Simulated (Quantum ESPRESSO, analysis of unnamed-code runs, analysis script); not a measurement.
## Where Be_Al puts its levels in AlN (P6_3mc) (Quantum ESPRESSO)

At which Fermi levels does Be_Al in AlN (P6_3mc) change its charge? Model: a cell of 72 host atoms with 1 Al taken out and 1 Be put in.

Calculated with Quantum ESPRESSO 7.5; Quantum ESPRESSO plane-wave DFT, PBEsol, GBRV 1.5 PBEsol potentials.

## Step 1: Set-up

The cell holds 72 atoms: 35 Al, 36 N and 1 Be. Its edges and angles: a = 9.345 Å, b = 9.345 Å, c = 9.978 Å, α = 90.0°, β = 90.0°, γ = 120.0°. It derives from AlN (space group P6_3mc). Nearest the centre at fractional (0.444, 0.556, 0.500): Be34 at 0.00 Å, N11 at 1.89 Å, N43 at 1.89 Å, N35 at 1.89 Å, N40 at 1.90 Å, Al9 at 3.08 Å, Al13 at 3.08 Å, Al41 at 3.08 Å.

Coordinates:

```xyz
72
Lattice="9.3450 0.0000 0.0000 -4.6725 8.0930 0.0000 0.0000 0.0000 9.9778" Properties=species:S:1:pos:R:3 pbc="T T T"
Al    1.5575    0.8992    2.4901
Al    0.0000    1.7984    4.9845
N     1.5575    0.8992    4.3946
N     0.0000    1.7984    1.9002
Al    1.5575    0.8992    7.4790
Al    0.0000    1.7984    9.9734
N     1.5575    0.8992    9.3835
N     0.0000    1.7984    6.8891
Al    0.0000    3.5969    2.4901
Al   -1.5575    4.4961    4.9845
N     0.0000    3.5969    4.3946
N    -1.5575    4.4961    1.9002
Al    0.0000    3.5969    7.4790
Al   -1.5575    4.4961    9.9734
N     0.0000    3.5969    9.3835
N    -1.5575    4.4961    6.8891
Al   -1.5575    6.2945    2.4901
Al   -3.1150    7.1938    4.9845
N    -1.5575    6.2945    4.3946
N    -3.1150    7.1938    1.9002
Al   -1.5575    6.2945    7.4790
Al   -3.1150    7.1938    9.9734
N    -1.5575    6.2945    9.3835
N    -3.1150    7.1938    6.8891
Al    4.6725    0.8992    2.4901
Al    3.1150    1.7984    4.9845
N     4.6725    0.8992    4.3946
N     3.1150    1.7984    1.9002
Al    4.6725    0.8992    7.4790
Al    3.1150    1.7984    9.9734
N     4.6725    0.8992    9.3835
N     3.1150    1.7984    6.8891
Al    3.1150    3.5969    2.4901
Be    1.5575    4.4961    4.9845
N     3.1150    3.5969    4.3946
N     1.5575    4.4961    1.9002
Al    3.1150    3.5969    7.4790
Al    1.5575    4.4961    9.9734
N     3.1150    3.5969    9.3835
N     1.5575    4.4961    6.8891
Al    1.5575    6.2945    2.4901
Al    0.0000    7.1938    4.9845
N     1.5575    6.2945    4.3946
N     0.0000    7.1938    1.9002
Al    1.5575    6.2945    7.4790
Al    0.0000    7.1938    9.9734
N     1.5575    6.2945    9.3835
N     0.0000    7.1938    6.8891
Al    7.7875    0.8992    2.4901
Al    6.2300    1.7984    4.9845
N     7.7875    0.8992    4.3946
N     6.2300    1.7984    1.9002
Al    7.7875    0.8992    7.4790
Al    6.2300    1.7984    9.9734
N     7.7875    0.8992    9.3835
N     6.2300    1.7984    6.8891
Al    6.2300    3.5969    2.4901
Al    4.6725    4.4961    4.9845
N     6.2300    3.5969    4.3946
N     4.6725    4.4961    1.9002
Al    6.2300    3.5969    7.4790
Al    4.6725    4.4961    9.9734
N     6.2300    3.5969    9.3835
N     4.6725    4.4961    6.8891
Al    4.6725    6.2945    2.4901
Al    3.1150    7.1938    4.9845
N     4.6725    6.2945    4.3946
N     3.1150    7.1938    1.9002
Al    4.6725    6.2945    7.4790
Al    3.1150    7.1938    9.9734
N     4.6725    6.2945    9.3835
N     3.1150    7.1938    6.8891
```

The host's dielectric constants go in as inputs: (4.51, 4.51, 4.73) along x, y and z for the electrons alone, (8.19, 8.19, 9.69) along x, y and z with the ions, from a response run on this crystal (DFPT, PBEsol, ph.x of Quantum ESPRESSO) at that run's own cell.

The cell's shortest repeat is 9.3 Å.

## Step 2: Quantum ESPRESSO: the charge states

Each charge needs its own total energy at its own relaxed structure. These runs start from structures relaxed at a lower cutoff in the same cell. A uniform background keeps charged cells neutral.

Method: Quantum ESPRESSO plane-wave DFT, PBEsol, GBRV 1.5 PBEsol potentials. One state in full; the table below says how the others differ.

pw.in reads:

```
&CONTROL
  calculation = 'relax'
  prefix = 'pwscf'
  outdir = './tmp'
  pseudo_dir = './pseudo'
  tprnfor = .true.
  disk_io = 'low'
  nstep = 70
  forc_conv_thr = 0.00097
  etot_conv_thr = 0.0001
/
&SYSTEM
  ibrav = 0
  nat = 72
  ntyp = 3
  ecutwfc = 40
  ecutrho = 324
  nbnd = 149
  occupations = 'fixed'
  tot_charge = -1
  nosym = .true.
/
&ELECTRONS
  conv_thr = 7d-08
  electron_maxstep = 100
  mixing_beta = 0.5
/
&IONS
  ion_dynamics = 'bfgs'
/
ATOMIC_SPECIES
Al    26.9815 al_pbesol_v1.uspp.F.UPF
N     14.0070 n_pbesol_v1.2.uspp.F.UPF
Be     9.0122 be_pbesol_v1.4.uspp.F.UPF
CELL_PARAMETERS angstrom
   9.3449669907   -0.0000000009    0.0000000000
  -4.6724836458    8.0929788935    0.0000000000
   0.0000000000    0.0000000000    9.9778323650
ATOMIC_POSITIONS crystal
Al     0.2222866808    0.1118721240    0.2498823681
Al     0.1149067110    0.2272463111    0.4988282236
[... 6 atom lines left out ...]
Al     0.2256779569    0.4467035877    0.2536910215
[... 1 atom line left out ...]
N      0.2294989624    0.4490338475    0.4424605874
[... 1 atom line left out ...]
Al     0.2259542912    0.4467278049    0.7451164937
[... 19 atom lines left out ...]
Al     0.5536163217    0.4463851535    0.2539039139
Be     0.4445285443    0.5555899015    0.5021641221
N      0.5512561118    0.4484368608    0.4427091244
[... 1 atom line left out ...]
Al     0.5536955475    0.4463016479    0.7448938588
[... 2 atom lines left out ...]
N      0.4446982498    0.5555686312    0.6840617295
Al     0.5538441974    0.7747988643    0.2536795040
[... 1 atom line left out ...]
N      0.5512737874    0.7705508155    0.4423933484
[... 1 atom line left out ...]
Al     0.5538625736    0.7743059354    0.7447525376
[... 12 atom lines left out ...]
Al     0.7731238725    0.5551711432    0.4988654016
[... 13 atom lines left out ...]
N      0.7784074567    0.8891526503    0.6899385159
K_POINTS crystal
1
0.25 0.25 0.25 1.0
```

pp_potential.in reads:

```
&INPUTPP
  prefix = 'pwscf'
  outdir = './tmp'
  filplot = 'potential.dat'
  plot_num = 11
/
&PLOT
  nfile = 1
  filepp(1) = 'potential.dat'
  iflag = 3
  output_format = 6
  fileout = 'potential.cube'
/
```

Started as:

```
$ OMP_NUM_THREADS=1 mpirun -n 4 pw.x -in pw.in > pw.out
$ OMP_NUM_THREADS=1 mpirun -n 4 pp.x -in pp_potential.in > pp_potential.out
```

Log:

```text
[shortened: banners, details of potentials and solvers, and blank lines are left out]
     bravais-lattice index     =            0
     lattice parameter (alat)  =      17.6594  a.u.
     unit-cell volume          =    5092.3587 (a.u.)^3
     number of atoms/cell      =           72
     number of atomic types    =            3
     number of electrons       =       290.00
     number of Kohn-Sham states=          149
     kinetic-energy cutoff     =      40.0000  Ry
     charge density cutoff     =     324.0000  Ry
     scf convergence threshold =      7.0E-08
     mixing beta               =       0.5000
     number of iterations used =            8  plain     mixing
     energy convergence thresh.=      1.0E-04
     force convergence thresh. =      9.7E-04
     Exchange-correlation= SLA  PW   PSX  PSC
                           (   1   4  10   8   0   0   0)
     nstep                     =           70
     crystal axes: (cart. coord. in units of alat)
               a(1) = (   1.000000  -0.000000   0.000000 )
               a(2) = (  -0.500000   0.866025   0.000000 )
               a(3) = (   0.000000   0.000000   1.067723 )
     PseudoPot. # 1 for Al read from file:
     al_pbesol_v1.uspp.F.UPF
     Pseudo is Ultrasoft + core correction, Zval =  3.0
[...]
PseudoPot. # 2 for N  read from file:
     n_pbesol_v1.2.uspp.F.UPF
     Pseudo is Ultrasoft + core correction, Zval =  5.0
     PseudoPot. # 3 for Be read from file:
     be_pbesol_v1.4.uspp.F.UPF
     Pseudo is Ultrasoft, Zval =  4.0
[...]
atomic species   valence    mass     pseudopotential
     Al                3.00    26.98150     Al( 1.00)
[...]
convergence has been achieved in  14 iterations
     Forces acting on atoms (cartesian axes, Ry/au):
     atom    1 type  1   force =    -0.00010287   -0.00028726   -0.00066928
[...]
Total force =     0.005296     Total SCF correction =     0.000046
[...]
number of scf cycles    =   1
     number of bfgs steps    =   0
     energy             new  =    -991.7422832274 Ry
     new trust radius        =       0.0015066548 bohr
[...]
ATOMIC_POSITIONS (crystal)
Al               0.2222714640        0.1118533410        0.2498468727
[...]
Self-consistent Calculation
     iteration #  1     ecut=    40.00 Ry     beta= 0.50
     total energy              =    -991.74230539 Ry
     estimated scf accuracy    <       0.00000402 Ry
     iteration #  2     ecut=    40.00 Ry     beta= 0.50
     total energy              =    -991.74230603 Ry
     estimated scf accuracy    <       0.00000049 Ry
     iteration #  3     ecut=    40.00 Ry     beta= 0.50
[...]
k = 0.2500 0.4330 0.2341 ( 21770 PWs)   bands (ev):
   -89.2441  -7.9822  -7.6828  -7.6036  -7.5149  -7.2520  -7.1417  -6.8224
[...]
highest occupied, lowest unoccupied level (ev):     6.8137   11.9886
!    total energy              =    -991.74230612 Ry
     estimated scf accuracy    <       0.00000007 Ry
[...]
convergence has been achieved in   3 iterations
     Forces acting on atoms (cartesian axes, Ry/au):
     atom    1 type  1   force =     0.00003610   -0.00013298   -0.00054030
[...]
Total force =     0.003529     Total SCF correction =     0.000588
[...]
bfgs converged in   2 scf cycles and   1 bfgs steps
[...]
End of BFGS Geometry Optimization
     Final energy             =    -991.7423061167 Ry
[...]
ATOMIC_POSITIONS (crystal)
Al               0.2222714640        0.1118533410        0.2498468727
[...]
JOB DONE.
```

Run time: 1.8 min. Hardware: 4 MPI ranks of Arm Neoverse V1, shared host; peak memory 1.5 GiB.

The runs, on 4 MPI ranks of Arm Neoverse V1, shared host:

```
charge  moment held (μB)                k-points  occupations    outcome  force calls  largest force component (eV/Å)     time
    −1           no spin  one point at (¼, ¼, ¼)        fixed  converged            2                           0.022  1.8 min
     0                 1  one point at (¼, ¼, ¼)        fixed  converged            3                           0.018  4.8 min
```

## Step 3: Corrections and levels

A charged cell interacts with its periodic copies and the background. The energy of a point charge, screened by the host's static dielectric constant, removes the leading part. The potential at far atoms (Gaussian weight of 0.7 Å), less the host's and less the model's, gives a shift, which enters times the charge.

The host is the defect-free supercell at the same k-points; band edges come from the unit cell, dense mesh. Chemical potentials: Al (fcc), Be (hcp) and N (N2 molecule), in the same program.

Quantum ESPRESSO, by state, in eV:

| charge | moment (μB) | energy over the host, electrons at the valence top | point-charge term | shift at far sites | its spread | correction |
| --- | --- | --- | --- | --- | --- | --- |
| −1 | 0 | -288.480 | 0.261 | -0.054 | 0.044 | 0.315 |
| 0 | 1 | -288.330 | 0.000 | -0.111 | 0.050 | 0.000 |

Potentials at atomic sites for charge −1, some of the atoms:

| atom | distance from the model charge, at the starting site (Å) | potential less the host's (eV) | point-charge model (eV) |
| --- | --- | --- | --- |
| N35 | 1.822 | 0.789 | 0.389 |
| Al45 | 3.020 | 0.006 | 0.079 |
| Al58 | 3.074 | 0.020 | 0.057 |
| Al10 | 3.081 | 0.023 | 0.056 |
| N48 | 3.649 | -0.106 | -0.009 |
| N19 | 3.657 | -0.086 | -0.007 |
| Al21 | 4.372 | -0.182 | -0.063 |
| N12 | 4.381 | -0.083 | -0.064 |
| N15 | 4.728 | -0.080 | -0.061 |
| Al53 | 5.366 | -0.160 | -0.086 |
| Al49 | 5.367 | -0.160 | -0.086 |
| N23 | 5.682 | -0.181 | -0.111 |
| Al62 | 5.873 | -0.185 | -0.104 |
| N20 | 6.217 | -0.168 | -0.110 |
| Al54 | 7.346 | -0.226 | -0.130 |

Levels between the charges obtained, the lowest state of each, in eV from the valence top:

```csv
level,corrected,uncorrected
(0/−1),0.165,-0.150
```

Limit set by the element alone; other compounds of these elements are not counted. Chemical potentials from the elements' reference states: Al 0.00 eV, N -2.98 eV, Be 0.00 eV. Formation energies (Al-rich), with the Fermi level at the valence top and at the conduction bottom (gap 4.08 eV):

```csv
charge,at valence top (eV),at conduction bottom (eV),correction included (eV)
0,3.29,3.29,0.00
−1,3.46,-0.62,0.32
```

```tsv
Fermi level (eV)	lowest formation energy (eV)
0.00	3.29
0.37	3.09
0.74	2.72
1.11	2.35
1.48	1.98
1.85	1.61
2.22	1.23
2.59	0.86
2.96	0.49
3.33	0.12
3.71	-0.25
4.08	-0.62
```

Limit set by the element alone; other compounds of these elements are not counted. Chemical potentials from the elements' reference states: N 0.00 eV, Al -2.98 eV, Be 0.00 eV. Formation energies (N-rich), with the Fermi level at the valence top and at the conduction bottom (gap 4.08 eV):

| charge | at valence top (eV) | at conduction bottom (eV) | correction included (eV) |
| --- | --- | --- | --- |
| 0 | 0.31 | 0.31 | 0.00 |
| −1 | 0.48 | -3.60 | 0.32 |

(Fermi level (eV), lowest formation energy (eV)): (0.00, 0.31), (0.37, 0.10), (0.74, -0.27), (1.11, -0.64), (1.48, -1.01), (1.85, -1.38), (2.22, -1.75), (2.59, -2.12), (2.96, -2.49), (3.33, -2.86), (3.71, -3.23), (4.08, -3.60)

## Step 4: Summary of results

```json
{"gap of the host": "4.08 eV", "formation energy at charge 0, Fermi level at the valence top, the exchanged atoms from their elements": "3.29 eV", "formation energy at charge minus 1, Fermi level at the valence top, the exchanged atoms from their elements": "3.46 eV"}
```

What this shows: With Quantum ESPRESSO, Be_Al has (0/−1) at 0.17 eV from the valence top, in doubt (see the remarks), in a gap of 4.08 eV (charges −1 to 0 were run). The largest correction, 0.315 eV at charge −1, is 0.261 eV from the point charge and 0.054 eV from the shift. (0/−1) stands at 0.17 eV corrected and at -0.04 eV with the shift of the neutral cell alone; the second value is within 0.25 eV of a band edge or past it. The correction assumes a bound carrier. At this k-point the host supercell misses the unit cell's energy on a dense mesh by 0.016 eV an atom, so the levels may move on a mesh. Under Al-rich conditions the lowest formation energy of the charges run is negative for Fermi levels from 3.46 to 4.08 eV. Under N-rich conditions the lowest formation energy of the charges run is negative for Fermi levels from 0.48 to 4.08 eV. The foreign element is taken from its own standard phase; compounds that it forms with the host's elements would lower its chemical potential, for oxides and fluorides by several eV, and raise these energies as much. Where the chemical potentials rest on the N2 molecule, as in the limit rich in that element, it is taken at 0 K, with no correction of the binding and no zero-point energy. Limits: one k-point off the zone centre stands for the whole zone; PBEsol makes the gap too small and tends to spread out bound carriers.

[Logs are printed without paths, hosts, clocks, repeated set-up lines and the standing remarks that a program may print on its own settings, such as how far it seeks lower states.]

[Hosts, paths, dates, database ids (printed as entryN), source tags and the programs' standing remarks are cut or masked in the printed files.]

[Where a table of states has a column of steps, it counts the stored structures, which are thinned; the runs took as many ionic steps or more.]

[For some hosts the program warned that the k-mesh of the response run may be too coarse for force constants and the static dielectric constant; such warnings are not shown here.]
